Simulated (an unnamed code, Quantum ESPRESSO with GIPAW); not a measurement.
## Shieldings and field gradients in C5H8O3

The task is to compute NMR shifts of C5H8O3 site by site and to simulate its spectra.

Main program and level: Quantum ESPRESSO with GIPAW 8.0dev (patched build); DFT, PBEsol, plane-wave PAW (pslibrary 1.0.0 recipes), scalar-relativistic, GIPAW; a patched development version of the program.

This is a report of a sequence of runs, with most program output left out.

## Step 1: Starting point

Symmetry: C2/c, No. 15, monoclinic system. The conventional cell has a = 11.321 Å, b = 6.851 Å, c = 7.316 Å, α = 90.00°, β = 100.66°, γ = 90.00°. Nearest to O lie 2 C at 1.34 to 1.46 Å. Nearest to O lie 1 C at 1.22 Å. Nearest to C lie 1 H at 1.10 Å and 1 O at 1.46 Å and 2 C at 1.50 to 1.54 Å. C has 3 H at 1.10 Å and 1 C at 1.50 Å nearest. Nearest to C lie 3 O at 1.22 to 1.34 Å. H has 1 C at 1.10 Å nearest. Farther neighbours and most contacts between anions are not listed.

The cell is an entry of the Crystallography Open Database; it need not be the form that is stable at ambient conditions.

This structure had its atoms relaxed beforehand (DFT, PBEsol, plane-wave PAW (pslibrary 1.0.0 recipes), Quantum ESPRESSO with GIPAW), starting from the database entry, since shieldings follow bond lengths closely.

## Step 2: Self-consistent run

GIPAW is a response on top of the ground state, so the wavefunctions come first. Their errors pass straight into the induced current, hence the tight threshold. No empty states are asked for: the response is solved without them. The mesh has a spacing of 0.44 Å⁻¹ at most. The PAW files were made with ld1.x from the pslibrary 1.0.0 recipes, with GIPAW reconstruction switched on.

The input, scf.in:

```
&control
  calculation = 'scf'
  prefix = 'x'
  outdir = './tmp/'
  pseudo_dir = './'
/
&system
  ibrav = 0
  nat = 32
  ntyp = 3
  ecutwfc = 55
  ecutrho = 330
  nbnd = 46
/
&electrons
  conv_thr = 1.0d-10
  mixing_beta = 0.7
  electron_maxstep = 100
/
ATOMIC_SPECIES
  O 15.999 O.pbesol-n-kjpaw_psl.1.0.0-gipaw.UPF
  C 12.011 C.pbesol-n-kjpaw_psl.1.0.0-gipaw.UPF
  H 1.008 H.pbesol-kjpaw_psl.1.0.0-gipaw.UPF
CELL_PARAMETERS angstrom
  5.66060000 -3.42525000 0.00000000
  5.66060000 3.42525000 0.00000000
  -1.35314091 0.00000000 7.19018210
ATOMIC_POSITIONS crystal
  O 0.47214685 0.36026013 0.64307331
  O 0.63973987 0.52785315 0.85692669
  O 0.52785315 0.63973987 0.35692669
  O 0.36026013 0.47214685 0.14307331
  O 0.26872994 0.73127006 0.75000000
  O 0.73127006 0.26872994 0.25000000
  C 0.70082148 0.17628750 0.68387698
  C 0.82371250 0.29917852 0.81612302
[... 20 atom lines left out ...]
  H 0.57989868 0.92139552 0.66957842
  H 0.07860448 0.42010132 0.83042158
  H 0.42010132 0.07860448 0.33042158
  H 0.92139552 0.57989868 0.16957842
K_POINTS automatic
  3 3 2 0 0 0
```

Run with:

```bash
mpirun -np 4 pw.x -nk 4 -in scf.in > scf.out
```

It converged in 24 cycles to an estimated accuracy of 1e-11 Ry, on 8 irreducible k-points.

## Step 3: Magnetic response

The job finds the current that a weak uniform field induces (applied as a long wave, q_gipaw) and the field that this current makes at each nucleus. On atoms with p or d valence electrons much of the paramagnetic part arises close to the nucleus, where the PAW partial waves rebuild the true states. pawproj makes the reconstruction use the PAW data sets' own projectors.

The input, nmr.in:

```
&inputgipaw
  job = 'nmr'
  prefix = 'x'
  tmp_dir = './tmp/'
  restart_mode = 'from_scratch'
  verbosity = 'low'
  q_gipaw = 0.01
  spline_ps = .true.
  conv_threshold = 1.0d-11
  use_nmr_macroscopic_shape = .false.
  pawproj(1) = .true.
  pawproj(2) = .true.
  pawproj(3) = .true.
/
```

Run with:

```bash
mpirun -np 4 gipaw.x -in nmr.in > nmr.out
```

The f-sum rule is met to 0.0058 of 89.5 (0.006 %). Converged shieldings require that this miss be small, but a small miss does not prove them.

From the symmetric part of each tensor, with principal values σ11 ≤ σ22 ≤ σ33: σ_iso is their mean, the span is σ33 − σ11 and the skew 3(σ_iso − σ22)/span. (gipaw.x prints an anisotropy in another convention.)

```
site  atom no.  atoms in cell  σ_iso (ppm)  span (ppm)   skew
O(1)         1              4        105.1       228.5  -0.28
O(2)         5              2         41.7       370.7   0.77
C(1)         7              4         81.5        75.5   0.58
C(2)        11              4        147.2        30.4   0.40
C(3)        15              2          5.4       136.6  -0.14
H(1)        17              4        18.76        6.25   0.25
H(2)        21              4        22.29        7.32   0.29
H(3)        25              4        21.74        9.74   0.56
H(4)        29              4        22.28       11.08   0.53
```

The macroscopic shape term is switched off. For a spherical sample the valence susceptibility of this run would add about 7 ppm to every site, a rough estimate, since the susceptibility converges slowly and lacks part of the PAW terms. Differences within the crystal don't depend on it, but shieldings of different compounds can't be compared to better than a few ppm without it.

In this run the largest span is that of O(2) (site symmetry 2), with principal values -96.4, -52.8 and 274.3 ppm. On O(2) the middle shielded direction lies along its short bond to C.

How the isotropic values are made up (ppm). The core part is that of the free atom's core; bare is the current of the smooth valence states; the last two are what the PAW spheres add to the diamagnetic and the paramagnetic current:

```
site   core   bare  reconstruction, dia  reconstruction, para
O(1)  270.5   28.0                 17.5                -210.9
O(2)  270.5    9.7                 17.5                -256.0
C(1)  200.0  -37.9                  4.5                 -85.1
C(2)  200.0    0.0                  4.8                 -57.6
C(3)  200.0  -76.3                  4.4                -122.6
H(1)    0.0   17.6                  1.1                   0.0
H(2)    0.0   21.2                  1.1                   0.0
H(3)    0.0   20.7                  1.1                   0.0
H(4)    0.0   21.2                  1.1                   0.0
```

## Step 4: Quadrupolar couplings

2H and 17O have a quadrupole moment, which couples to the field gradient and broadens the lines. The gradient is a property of the ground-state density and needs no response; it is taken from a second code that counts the whole PAW charge. C_Q = eQV_zz/h, with Q = 0.00285783 barn for 2H, -0.02558 barn for 17O.

This step: DFT, PBEsol, plane-wave PAW, default files (PAW set soft_2), scalar-relativistic, field gradients (unnamed code), on the same atoms.

The input, input.yaml:

```yaml
crystal:
  lattice:
    - [5.6606, -3.42525, 0.0]
    - [5.6606, 3.42525, 0.0]
    - [-1.3531409101, 0.0, 7.1901821004]
  atoms:
    - { symbol: O, position: [0.472146847, 0.360260126, 0.6430733105] }
    - { symbol: O, position: [0.639739874, 0.527853153, 0.8569266895] }
    - { symbol: O, position: [0.527853153, 0.639739874, 0.3569266895] }
    - { symbol: O, position: [0.360260126, 0.472146847, 0.1430733105] }
    - { symbol: O, position: [0.2687299418, 0.7312700582, 0.75] }
    - { symbol: O, position: [0.7312700582, 0.2687299418, 0.25] }
    - { symbol: C, position: [0.7008214762, 0.1762875022, 0.6838769819] }
    - { symbol: C, position: [0.8237124978, 0.2991785238, 0.8161230181] }
[... 20 atom lines left out ...]
    - { symbol: H, position: [0.5798986828, 0.921395523, 0.669578417] }
    - { symbol: H, position: [0.078604477, 0.4201013172, 0.830421583] }
    - { symbol: H, position: [0.4201013172, 0.078604477, 0.330421583] }
    - { symbol: H, position: [0.921395523, 0.5798986828, 0.169578417] }
kpoints:
  mp_grid: { grid: [3, 3, 3] }
scf:
  occupations: { method: fixed }
hamiltonian:
  xc: pbesol
  pseudopotentials: { kind: paw, frozen_core: stored }
output:
  forces: false
  stress: false
  efg: { quadrupole_moments_barn: { O: -0.02558, H: 0.00285783 } }
  write_density: true
  write_potential: true
  elf: true
  volumetric_format: npy
```

Run with:

```bash
dft run input.yaml --threads 4 --pin off --max-ram 24576MiB --backend cpu --events-out ev --progress --plain --runs-dir out
```

It took 4.6 s on 4 threads; peak memory 0.8 GiB.

Among nuclei of half-integer spin the second-order effect is largest for 17O on O(1) (spin 5/2, C_Q -9.44 MHz): at 9.4 T it moves the centre of gravity of the MAS line by -206 ppm from δ_iso, and by a quarter of that at twice the field, by δ_Q = −(3/40)(C_Q/ν0)²(1 + η²/3)[I(I+1) − 3/4]/[I²(2I−1)²] × 10⁶ ppm with ν0 = 54.3 MHz.

## Step 5: From shieldings to shifts

Spectra are read against a reference compound, and shifts rise as shieldings fall. A slope other than one corrects for the functional's tendency to overstate or understate differences of shielding. For ¹H and ⁷Li, with little paramagnetic shielding, slope and scatter come mostly from geometry, vibration and the shape term.

Shifts follow from reference lines fitted to measured solids with this functional and these files. 13C: δ = (162.2 − σ), zero at TMS, fitted to 6 measured values, from C, KHCO3, Li2CO3, MgCO3, Na2CO3 and SiC, with a scatter of 0.77 ppm r.m.s., on σ without the shape term; 1H: δ = (29.71 − σ) / 1.204, zero at TMS, fitted to 11 measured values, from Ca(BH4)2, Ca(OH)2, CsH2PO4, LiBH4, LiH, MgH2, NaH, NaOH and NH4H2PO4, with a scatter of 0.61 ppm r.m.s., with σ taken with the shape term of a sphere (6.6 ppm here). Kinds of site that fitted badly were split off after the misses were seen, so the scatter is that of the points kept.

Covalently bonded atoms count as neighbours within 1.18 times the sum of their radii. Otherwise a cation's neighbours lie within 1.2 times its shortest bond (1.3 for large cations, each anion's radius taken off where they differ), and an anion's are the cations that count it.

```
site  atom no.  atoms in cell  surroundings     bonds (Å)  δ_iso (ppm)  C_Q (MHz)   η_Q
O(1)         1              4   bound to C2  1.34 to 1.46            -      -9.44  0.63
O(2)         5              2    bound to C         1.216            -       7.92  0.45
C(1)         7              4         COC2H  1.10 to 1.54         80.7          -     -
C(2)        11              4          CCH3  1.10 to 1.50         15.0          -     -
C(3)        15              2           CO3  1.22 to 1.34        156.8          -     -
H(1)        17              4    bound to C         1.103         3.65      0.174  0.05
H(2)        21              4    bound to C         1.102         0.71      0.184  0.04
H(3)        25              4    bound to C         1.102         1.17      0.184  0.02
H(4)        29              4    bound to C         1.100         0.72      0.189  0.03
```

By surroundings the O shieldings are 1-coordinate: 41.7; 2-coordinate: 105.1 ppm. By surroundings the C shifts are 4-coordinate: 15.0 to 80.7; 3-coordinate: 156.8 ppm. The 4 H sites spread over 3.54 ppm in shielding, from H(1) (least shielded) to H(2).

Simulated spectrum: 13C MAS at 25 kHz, 11.7 T (125.3 MHz), lines broadened by 0.8 ppm; rigid lattice, with dipolar and J couplings left out. Its lines over 1.5 % of the strongest:

```
δ (ppm)  area
  156.8  0.49
   80.7  0.99
   15.0  1.00
```

At this broadening the 3 isotropic lines are resolved.

Simulated spectrum: 1H MAS at 40 kHz, 11.7 T (498.2 MHz), lines broadened by 0.5 ppm; rigid lattice, with dipolar and J couplings left out. Lines over 1.5 % of the strongest (ppm: area): 3.65: 0.50, 1.17: 0.50, 0.71: 1.00.

At this broadening the 4 sites give 2 resolved isotropic lines.

Simulated spectrum: 17O static powder, 7.05 T (40.7 MHz), central transition to second order, lines broadened by 53 ppm; the axis counts ppm from the isotropic position of O(1), as −Δσ; rigid lattice, with dipolar and J couplings and satellite transitions left out.

offset (ppm), intensity and a bar:
```
     1222       0.00 
     1119       0.00 
     1016       0.00 
      913       0.05 #
      818       0.15 #####
      716       0.17 #####
      613       0.18 #####
      518       0.21 ######
      415       0.43 #############
      320       1.00 ##############################
      312       0.98 ##############################
      217       0.67 ####################
      114       0.62 ###################
       12       0.62 ###################
      -91       0.61 ##################
     -186       0.65 ###################
     -289       0.75 ######################
     -368       0.79 ########################
     -392       0.78 #######################
     -487       0.70 #####################
     -590       0.57 #################
     -693       0.50 ###############
     -788       0.45 ##############
     -890       0.40 ############
     -993       0.23 #######
    -1096       0.22 #######
    -1191       0.21 ######
    -1294       0.20 ######
    -1397       0.19 ######
    -1492       0.19 ######
    -1594       0.18 #####
    -1697       0.17 #####
    -1792       0.03 #
    -1895       0.00 
    -1998       0.00 
    -2093       0.00
```

Most prominent maxima (ppm: height): 320: 1.00, -368: 0.79.

## Step 6: What came out

| Property | Result |
| --- | --- |
| 13C shift | 156.8, 80.7, 15.0 ppm |
| 1H shift | 3.65, 1.17, 0.72, 0.71 ppm |
| 2H size of C_Q | 0.174, 0.184, 0.189, 0.184 MHz |
| 17O shielding without shape term | 41.7, 105.1 ppm |
| 17O size of C_Q | 7.92, 9.44 MHz |

What this shows: 13C has 3 sites, in the ratio 1:2:2: C(3) (CO3) at a shift of 156.8, C(1) (COC2H) at a shift of 80.7 and C(2) (CCH3) at a shift of 15.0 ppm. 1H has 4 sites, in the ratio 1:1:1:1: H(1) (bound to C) at a shift of 3.65, H(3) (bound to C) at a shift of 1.17, H(4) (bound to C) at a shift of 0.72 and H(2) (bound to C) at a shift of 0.71 ppm. The closest two lie 0.0091 ppm apart, less than the scatter of the reference line; errors within one crystal cancel in part, but their order is not certain. No sound run at another cutoff or mesh is at hand, so convergence rests on the f-sum rule and on experience with these files. Hydrogen's values are less sure: spans of ¹H carry errors of some ppm on PAW files, the bulk susceptibility matters on its narrow scale, and it is treated as a fixed classical nucleus at 0 K. In PBE checks against another PAW code, field gradients made this way came out (cores as stored) 4 to 9 % larger on O (three silicas and corundum) and 6 % smaller on Al (corundum alone). Groups such as CCH3 often reorient fast at room temperature, which averages anisotropies and couplings that this rigid-lattice calculation keeps whole. This build of gipaw.x prints that it is not audited and that its numbers are no references by themselves. It also reports spline_ps as false although the input sets it; why was not traced. The field gradients use PAW files made for PBE.

[Logs are printed without paths, hosts, clocks, repeated set-up lines and the standing remarks that a program may print on its own settings, such as how far it seeks lower states.]

[Hosts, paths, dates, database ids (printed as entryN), source tags and the programs' standing remarks are cut or masked in the printed files.]

[Where no reference line passes its bar on scatter, no shift is given, so a measured shift of this compound may stand uncompared.]
